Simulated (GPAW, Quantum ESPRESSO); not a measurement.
Two runs for the Ti K edge of atom 2 in TiRu (Pm-3m). Run A: Quantum ESPRESSO XSpectra, LDA, excited-electron core hole (neutral cell), 16-atom cell with 6.1 Å between holes, 4×4×4 k points, dipole transitions, Lorentzian half width 0.47 eV. Run B differs in one choice.

Energy from the energy zero of the input (xe0, at the border of filled and empty states); intensity scaled to a mean of 1 over the first 20 eV:

```tsv
E (eV)	A	B
-2.0	0.04	0.04
-1.4	0.05	0.06
-0.8	0.07	0.08
-0.2	0.15	0.17
0.4	0.26	0.29
1.0	0.38	0.42
1.6	0.43	0.48
2.2	0.39	0.44
2.8	0.33	0.37
3.4	0.36	0.40
4.0	0.48	0.54
4.6	0.58	0.64
5.2	0.61	0.67
5.8	0.62	0.69
6.4	0.66	0.72
7.0	0.69	0.72
7.6	0.52	0.69
8.2	0.50	0.71
8.8	0.62	0.80
9.4	0.75	0.91
10.0	0.87	1.04
10.6	1.25	1.17
11.2	1.25	1.27
11.8	1.29	1.35
12.4	1.68	1.42
13.0	1.52	1.45
13.6	1.58	1.47
14.2	1.66	1.47
14.8	1.37	1.46
15.4	1.44	1.46
16.0	1.15	1.46
16.6	1.32	1.48
17.2	1.80	1.48
17.8	2.07	1.47
18.4	1.75	1.44
19.0	1.59	1.40
19.6	1.45	1.35
20.2	1.09	1.30
20.8	0.90	1.26
21.4	1.05	1.23
22.0	0.88	1.21
22.6	0.97	1.20
23.2	0.84	1.19
23.8	0.90	1.19
24.4	1.37	1.19
25.0	1.28	1.19
25.6	1.17	1.18
26.2	1.13	1.18
26.8	1.10	1.18
27.4	1.36	1.18
28.0	1.13	1.17
28.6	1.03	1.16
29.2	0.92	1.16
29.8	0.82	1.16
30.4	0.89	1.16
31.0	1.14	1.16
31.6	1.21	1.17
```

Q: What was changed?
a) the broadening
b) the radius of the reconstruction
c) the plane-wave cutoff
d) the volume of the cell

(a): run B changes the broadening from Lorentzian half width 0.47 eV to Lorentzian half width 0.47 eV up to 4 eV, rising linearly to 4 eV at 25 eV. The scaled spectrum changes by 18 % r.m.s. The highest intensity below 24 eV goes from 17.9 eV (2.08) to 17.3 eV (1.48). Other settings could leave a like mark; this is the one that was changed.

Wall times in the study that this comes from, which may hold more runs than are used here (LDA, TiRu, cutoff 52 Ry), on shared hosts:

| program | run | atoms | k-mesh | core hole | hardware | wall time |
| --- | --- | --- | --- | --- | --- | --- |
| Quantum ESPRESSO's pw.x | SCF | 2 | 9×9×9 | – | 4 MPI ranks of Arm Neoverse V1 | 5 s |
| Quantum ESPRESSO's pw.x | SCF | 16 | 4×4×4 | XCH | 4 MPI ranks of Arm Neoverse V1 | 3 min |
| Quantum ESPRESSO's xspectra.x | absorption spectrum | 16 | 4×4×4 | XCH | 4 MPI ranks of Arm Neoverse V1 | 2.3 min |
| Quantum ESPRESSO's xspectra.x | a stored spectrum broadened anew | 16 | 4×4×4 | XCH | 1 thread of Arm Neoverse V1 | 1.1 s |

Each time is that of one step. Some steps read the files of earlier runs, which need not all be listed here.

[Banner, clock and machine lines of the logs are left out without a mark of their own.]

[Logs are printed without paths, hosts, clocks, repeated set-up lines and the standing remarks that a program may print on its own settings, such as how far it seeks lower states.]

[Hosts, paths, dates, database ids (printed as entryN), source tags and the programs' standing remarks are cut or masked in the printed files.]

[Lists of maxima count a maximum above −3 eV only where it reaches 4 % of the highest in the window and stands out from its surroundings by 2 % of it (1.5 % where it reaches 55 %); shoulders and weaker maxima are passed over, and of the rest the first, up to two pre-edge ones and the few strongest are named.]

[This study's Quantum ESPRESSO runs used version 7.5.]
